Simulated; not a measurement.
# ZnCrF6: which magnetic order is lowest, part 2 of 2

A self-consistent run ends on one state, which hangs on the start. Several orders of ZnCrF6 are therefore started and their energies compared.

Plane-wave spin-polarised DFT; first run at PBEsol with U = 3.5 eV on Cr d; each input names its own settings.

So far. Step 2 (Start 1: ferro +): The run ends ferromagnetic, with moments up to 1.66 μB.

### Step 3. Run 2 (antiferro q=(0,1/2,1/2) +−)

Level of this step: PBEsol with U = 3.5 eV on Cr d; plane-wave spin-polarised DFT, collinear, default PAW files, self-consistent single point.

Wavevectors q are in fractions of the reciprocal vectors of the first cell as typed.

Now an order with opposed moments, at the same cutoff and smearing.

To compare like with like, the orbital state of the lowest run so far is carried over.

The cell is doubled to 16 atoms to hold this order.

Contents of input.yaml:

```yaml
crystal:
  lattice:
    - [2.4637527844, 1.4224483333, 4.4591362984]
    - [-4.9275055688, 2.8448966666, 8.9182725968]
    - [-2.4637527844, -1.4224483333, 8.9182725968]
  atoms:
    - { symbol: Zn, position: [0.0, 0.0, 0.0] }
    - { symbol: Zn, position: [0.0, 0.5, 0.0] }
    - { symbol: Cr, position: [0.5, 0.0, 0.5], spin: 3.0 }
    - { symbol: Cr, position: [0.5, 0.5, 0.5], spin: -3.0 }
    - { symbol: F, position: [0.87047009, 0.832438995, 0.6016679] }
    - { symbol: F, position: [0.87047009, 0.332438995, 0.6016679] }
    - { symbol: F, position: [0.6016679, 0.3019621, 0.26654589] }
    - { symbol: F, position: [0.6016679, 0.8019621, 0.26654589] }
    - { symbol: F, position: [0.26654589, 0.865598905, 0.87047009] }
    - { symbol: F, position: [0.26654589, 0.365598905, 0.87047009] }
    - { symbol: F, position: [0.73345411, 0.134401095, 0.12952991] }
    - { symbol: F, position: [0.73345411, 0.634401095, 0.12952991] }
    - { symbol: F, position: [0.3983321, 0.6980379, 0.73345411] }
    - { symbol: F, position: [0.3983321, 0.1980379, 0.73345411] }
    - { symbol: F, position: [0.12952991, 0.167561005, 0.3983321] }
    - { symbol: F, position: [0.12952991, 0.667561005, 0.3983321] }
magnetization:
  spin_polarized: true
kpoints:
  mp_grid: { grid: [8, 4, 8] }
hamiltonian:
  xc: pbesol
  hubbard:
    occupation_matrices:
      a1_more:
        matrix:
          - [0.3016, 0.0, 0.0, 0.0, 0.0]
          - [0.0, 0.5955, 0.0, 0.2959, -0.0736]
          - [0.0, 0.0, 0.5955, -0.0736, -0.2959]
          - [0.0, 0.2959, -0.0736, 0.7238, 0.0]
          - [0.0, -0.0736, -0.2959, 0.0, 0.7238]
      a1_less:
        matrix:
          - [0.1882, 0.0, 0.0, 0.0, 0.0]
          - [0.0, 0.2399, 0.0, -0.0602, 0.0202]
          - [0.0, 0.0, 0.2399, 0.0202, 0.0602]
          - [0.0, -0.0602, 0.0202, 0.1811, 0.0]
          - [0.0, 0.0202, 0.0602, 0.0, 0.1811]
    sites:
      - { site: 2, l: d, u_eff: 3.5, starting_ns: [{ spin: up, occupation_matrix: a1_more }, { spin: down, occupation_matrix: a1_less }] }
      - { site: 3, l: d, u_eff: 3.5, starting_ns: [{ spin: up, occupation_matrix: a1_less }, { spin: down, occupation_matrix: a1_more }] }
    projectors: ortho-atomic
scf:
  occupations: { method: fermi_dirac, width: 0.1 }
  lower_state_search: "off"
checkpoint:
  write: ground.run
  compress: false
  write_wavefunctions: false
  write_every: 100000
```

The run is started by

```sh
$ dft run input.yaml --threads 4 --pin off --max-ram 8192MiB --backend cpu --events-out ev --progress --plain --runs-dir out
```

Numbers of over 12 decimals in the logs are rounded to 6 here.

Log:

```text
basis.fft_grid_basis auto: the FFT boxes are laid along the combinations [[1, 0, 0], [0, 1, -1], [-1, 0, 1]] of the cell's own vectors, 5.289, 4.928 and 7.229 Å long. The dense box has 36×36×50 points. Along the cell's own vectors, as sized, it would have 36×72×64, 2.56 times as many. basis.fft_grid_basis: typed keeps the cell's own vectors: state it where this run's energies or levels are differenced outside the engine with another run's, or held beside a run that keeps those vectors.
[...]
Crystal: 16 atoms, lattice volume = 187.528 Å³
Basis set: ecut = 420 eV, 3663 PW (Γ), FFT grids on a1, a2−a3, −a1+a3
Bands: 87, of which v1, the nominal top of the filled ones, is band 68 counted from 1 (67 counted from 0)
Symmetry: 2 space group operations
[...]
k-points: 132 of 256
[...]
Starting moments: Σ|m| = 6 μB on 2 of 16 sites
Starting magnetic order: antiferromagnet; a translation exchanges its spin sublattices: spin-degenerate at every k-point
[...]
SCF iter   1: F=—  HF=-22871.512044 eV  |F-HF|=—  |Δ(HF+E_count)|=         —  Δρ=8.23e-2 (↑8.23e-2 ↓8.23e-2)  dr2=3.36e1  dr2_m=1.34e0  M=0.000 μB ∫|m|=5.383 μB  β_m=0.30  ethr=3.10e-3  ⟨swp⟩=5.2  Hψ=41836  notcnv=0  defer=665
[...]
SCF iter  20: F=-22864.609790 eV  HF=-22864.609790 eV  |F-HF|=6.72e-9  |Δ(HF+E_count)|=   2.65e-8  Δρ=1.70e-6 (↑1.70e-6 ↓1.70e-6)  dr2=1.29e-8  dr2_m=5.58e-10  M=0.000 μB ∫|m|=4.482 μB  ethr=7.35e-11  ⟨swp⟩=1.0  Hψ=31059  notcnv=0
SCF 1 converged in 20 iterations: F = -22864.609790 eV  dr2 = 1.29e-8
[...]
SCF converged after 20 iterations
Magnetization: 0.0000 μB (68.0000 up, 68.0000 down)
Absolute magnetization: 4.5073 μB (∫|ρ↑−ρ↓|, with the PAW one-centre terms)
[...]
Per-site moments (μB) at R_I (Å): [(0.000781786, 0.832589), (-0.000781786, 0.832589), (1.655245, 0.755629), (-1.655245, 0.755629), (-0.00538173, 0.755629), (0.00538173, 0.755629), (-0.0054139, 0.755629), (0.0054139, 0.755629), (-0.00470675, 0.755629), (0.00470675, 0.755629), (-0.00470675, 0.755629), (0.00470675, 0.755629), (-0.0054139, 0.755629), (0.0054139, 0.755629), (-0.00538173, 0.755629), (0.00538173, 0.755629)]
Free energy (F): -22864.609790 eV
[...]
Internal energy: -22864.604657 eV  (E = F + TS)
E sigma→0 (E₀):  -22864.607223 eV
Entropy (-TS):   -0.005134 eV (-0.321 meV/atom)
Fermi energy:    3.497322 eV
[...]
--- Specified on-site occupations, and those of the state reported ---
  electrons in the specified blocks: 7.9408 specified, 7.9407 found
  site 2 (l=d) ↑: largest change of an orbital's occupation 0.0056; electrons 2.9402 specified, 2.9373 found; spectral distance 0.0024
  site 3 (l=d) ↓: largest change of an orbital's occupation 0.0056; electrons 2.9402 specified, 2.9373 found; spectral distance 0.0024
[...]
Occupation matrices written to <dir>
```

Run time: 56 s. Hardware: 4 threads of Intel Xeon Platinum 8559C (Emerald Rapids), shared host; peak memory 3.1 GiB.

Site moment by atom:

```
atom  site moment (μB)
 Zn1              0.00
 Zn2              0.00
 Cr3              1.66
 Cr4             -1.66
  F5             -0.01
  F6              0.01
  F7             -0.01
  F8              0.01
  F9              0.00
 F10              0.00
 F11              0.00
 F12              0.00
 F13             -0.01
 F14              0.01
 F15             -0.01
 F16              0.01
```

The run ends antiferromagnetic, with moments up to 1.66 μB, 0.236 meV an atom above the first run in free energy.

### Step 4. Order 3, typed as antiferro q=(1/2,1/2,1/2) +−

The density is converged from the given moments; the state reached depends on that start.

To compare like with like, the orbital state of the lowest run so far is carried over.

This order needs a doubled cell of 16 atoms.

This run holds the same structure in another cell (a 5.289 → 10.579 Å, b 10.579 → 9.361 Å, α 27.8 → 30.5°, β 50.2 → 27.8°, γ 55.5 → 27.8°).

input.yaml, the sections that differ from step 3:

```yaml
crystal:
  lattice:
    - [4.9275055688, 2.8448966666, 8.9182725968]
    - [0.0, 2.8448966666, 8.9182725968]
    - [2.4637527844, -1.4224483333, 8.9182725968]
  atoms:
    - { symbol: Zn, position: [0.0, 0.0, 0.0] }
    - { symbol: Zn, position: [0.5, 0.0, 0.0] }
    - { symbol: Cr, position: [0.75, 0.5, 0.5], spin: 3.0 }
    - { symbol: Cr, position: [0.25, 0.5, 0.5], spin: -3.0 }
    - { symbol: F, position: [0.00112815, 0.26654589, 0.6016679] }
    - { symbol: F, position: [0.50112815, 0.26654589, 0.6016679] }
    - { symbol: F, position: [0.73232596, 0.87047009, 0.26654589] }
    - { symbol: F, position: [0.23232596, 0.87047009, 0.26654589] }
    - { symbol: F, position: [0.39720395, 0.6016679, 0.87047009] }
    - { symbol: F, position: [0.89720395, 0.6016679, 0.87047009] }
    - { symbol: F, position: [0.10279605, 0.3983321, 0.12952991] }
    - { symbol: F, position: [0.60279605, 0.3983321, 0.12952991] }
    - { symbol: F, position: [0.76767404, 0.12952991, 0.73345411] }
    - { symbol: F, position: [0.26767404, 0.12952991, 0.73345411] }
    - { symbol: F, position: [0.49887185, 0.73345411, 0.3983321] }
    - { symbol: F, position: [0.99887185, 0.73345411, 0.3983321] }
kpoints:
  mp_grid: { grid: [4, 8, 8] }
# magnetization, hamiltonian, scf, checkpoint: as in step 3
```

Log:

```text
[...]
Crystal: 16 atoms, lattice volume = 187.528 Å³
Basis set: ecut = 420 eV, 3713 PW (Γ), FFT grids on a1−a3, a2−a3, a3
Bands: 87, of which v1, the nominal top of the filled ones, is band 68 counted from 1 (67 counted from 0)
Symmetry: 6 space group operations
[...]
k-points: 46 of 256
[...]
Starting moments: Σ|m| = 6 μB on 2 of 16 sites
[...]
Free energy (F): -22864.609255 eV
[...]
Internal energy: -22864.603872 eV  (E = F + TS)
E sigma→0 (E₀):  -22864.606563 eV
Entropy (-TS):   -0.005383 eV (-0.336 meV/atom)
Fermi energy:    3.499899 eV
[...]
--- Specified on-site occupations, and those of the state reported ---
  electrons in the specified blocks: 7.9408 specified, 7.9409 found
[...]
Occupation matrices written to <dir>
[key lines of the parts left out:]
SCF converged after 15 iterations
Magnetization: 0.0000 μB (68.0000 up, 68.0000 down)
```

Elapsed: 16 s, on 4 threads; peak memory 1.5 GiB.

Site moment by atom:

| atom | site moment (μB) |
| --- | --- |
| Zn1 | 0.00 |
| Zn2 | 0.00 |
| Cr3 | 1.66 |
| Cr4 | -1.66 |
| F5 | 0.00 |
| F6 | 0.00 |
| F7 | 0.00 |
| F8 | 0.00 |
| F9 | 0.00 |
| F10 | 0.00 |
| F11 | 0.00 |
| F12 | 0.00 |
| F13 | 0.00 |
| F14 | 0.00 |
| F15 | 0.00 |
| F16 | 0.00 |

The run ends antiferromagnetic, with moments up to 1.66 μB, 0.269 meV an atom above the first run in free energy.

### Step 5. Order 4, typed as antiferro q=(0,0,1/2) +−

To compare like with like, the orbital state of the lowest run so far is carried over.

This order needs a doubled cell of 16 atoms.

This run holds the same structure in another cell (a 10.579 → 5.289 Å, b 9.361 → 5.289 Å, c 9.361 → 10.579 Å, α 30.5 → 55.5°, β 27.8 → 55.5°, γ 27.8 → 55.5°).

input.yaml, the sections that differ from step 4:

```yaml
crystal:
  lattice:
    - [2.4637527844, 1.4224483333, 4.4591362984]
    - [-2.4637527844, 1.4224483333, 4.4591362984]
    - [0.0, -5.6897933332, 8.9182725968]
  atoms:
    - { symbol: Zn, position: [0.0, 0.0, 0.0] }
    - { symbol: Zn, position: [0.0, 0.0, 0.5] }
    - { symbol: Cr, position: [0.5, 0.5, 0.25], spin: 3.0 }
    - { symbol: Cr, position: [0.5, 0.5, 0.75], spin: -3.0 }
    - { symbol: F, position: [0.87047009, 0.26654589, 0.30083395] }
    - { symbol: F, position: [0.87047009, 0.26654589, 0.80083395] }
    - { symbol: F, position: [0.6016679, 0.87047009, 0.133272945] }
    - { symbol: F, position: [0.6016679, 0.87047009, 0.633272945] }
    - { symbol: F, position: [0.26654589, 0.6016679, 0.435235045] }
    - { symbol: F, position: [0.26654589, 0.6016679, 0.935235045] }
    - { symbol: F, position: [0.73345411, 0.3983321, 0.064764955] }
    - { symbol: F, position: [0.73345411, 0.3983321, 0.564764955] }
    - { symbol: F, position: [0.3983321, 0.12952991, 0.366727055] }
    - { symbol: F, position: [0.3983321, 0.12952991, 0.866727055] }
    - { symbol: F, position: [0.12952991, 0.73345411, 0.19916605] }
    - { symbol: F, position: [0.12952991, 0.73345411, 0.69916605] }
kpoints:
  mp_grid: { grid: [8, 8, 4] }
# magnetization, hamiltonian, scf, checkpoint: as in step 4
```

Log:

```text
[...]
Crystal: 16 atoms, lattice volume = 187.528 Å³
Basis set: ecut = 420 eV, 3673 PW (Γ)
Bands: 87, of which v1, the nominal top of the filled ones, is band 68 counted from 1 (67 counted from 0)
Symmetry: 2 space group operations
[...]
k-points: 132 of 256
[...]
Starting moments: Σ|m| = 6 μB on 2 of 16 sites
[...]
Free energy (F): -22864.611220 eV
[...]
Internal energy: -22864.606186 eV  (E = F + TS)
E sigma→0 (E₀):  -22864.608703 eV
Entropy (-TS):   -0.005034 eV (-0.315 meV/atom)
Fermi energy:    3.492627 eV
[...]
--- Specified on-site occupations, and those of the state reported ---
  electrons in the specified blocks: 7.9408 specified, 7.9407 found
[...]
Occupation matrices written to <dir>
[key lines of the parts left out:]
SCF converged after 16 iterations
Magnetization: 0.0000 μB (68.0000 up, 68.0000 down)
```

It took 47 s on 4 threads; peak memory 3.1 GiB.

The run ends antiferromagnetic, with moments up to 1.66 μB, 0.146 meV an atom above the first run in free energy.

### Step 6. Energies of the orders

Lowest of the starts tried; no proof of the ground state. Ranking, by row:

| typed order | final state | order kept | energy over the lowest (meV an atom) | energy (meV a magnetic atom) | largest moment (μB) | net moment (μB a cell) | atoms |
| --- | --- | --- | --- | --- | --- | --- | --- |
| ferro + | ferromagnetic | yes | 0 | 0 | 1.66 | 2 | 8 |
| antiferro q=(0,0,1/2) +- | antiferromagnetic | yes | 0.146 | 1.17 | 1.656 | 0 | 16 |
| antiferro q=(0,1/2,1/2) +- | antiferromagnetic | yes | 0.236 | 1.885 | 1.655 | 0 | 16 |
| antiferro q=(1/2,1/2,1/2) +- | antiferromagnetic | yes | 0.269 | 2.152 | 1.656 | 0 | 16 |

### Step 7. Do the couplings give these energies?

Couplings from a run on the lowest state (constrained moments), the nearest shells, then any above a tenth of the largest J:

```
 pair  distance (Å)  mean J (meV)  range within the shell (meV)
Cr–Cr          4.93        0.0579                             0
Cr–Cr          5.29         0.183                             0
Cr–Cr          7.23      -0.00112                             0
Cr–Cr          8.53        4.1e-4                             0
Cr–Cr          8.75        3.5e-4                             0
Cr–Cr          9.36        3.0e-5                             0
Cr–Cr          9.86       -3.0e-5                             0
Cr–Cr         10.58        3.3e-4                             0
```

With E = −Σ J e·e over ordered pairs, summed pair by pair out to 11.18 Å, the orders cost (meV a magnetic atom):

```
                 typed order  self-consistent  from the couplings
                     ferro +              0.0                 0.0
    antiferro q=(0,0,1/2) +-              1.2                 1.2
  antiferro q=(0,1/2,1/2) +-              1.9                 1.9
antiferro q=(1/2,1/2,1/2) +-              2.2                 2.2
```

### Step 8. Results

| Quantity | Value |
| --- | --- |
| lowest state found | ferromagnetic (typed ferro +) |
| largest site moment in that state | 1.66 μB |
| net moment a cell in that state | 2 μB |
| next state | antiferromagnetic, 1.17 meV a magnetic atom higher |

In words: Of the runs that finished, the ferromagnetic state from the start «ferro +» lies lowest, with moments up to 1.66 μB, 1.2 meV a magnetic atom below the next, an antiferromagnetic state. The two lowest states lie so close that the mesh, the functional or spin–orbit coupling could swap them. The moments on Cr change by no more than 1 % between the orders, so they keep their size. The couplings rank the orders as the self-consistent runs do; the largest miss is 0.0530 meV, on an order at 1.88 meV. These are free energies at a smearing of 0.1 eV; extrapolated to zero width the step to the next state is 0.972 meV a magnetic atom.

To bear in mind: Only 4 distinct end states were reached, which is no proof of the ground state: further patterns and wavevectors are not in the ranking. The cell is a computed entry of a database, at its computed volume; whether it is the phase that this substance takes at low temperature was not checked, so the results belong to this structure alone.

[Logs and program files are shortened in this print: banners, set-up blocks, solver, clock and traceback lines can be left out without a mark of their own.]

[Logs are printed without paths, hosts, clocks, repeated set-up lines and the standing remarks that a program may print on its own settings, such as how far it seeks lower states.]

[Hosts, paths, dates, database ids (printed as entryN), source tags and the programs' standing remarks are cut or masked in the printed files.]

[Where a cell is said to come from a database of computed structures, the database is the Materials Project.]
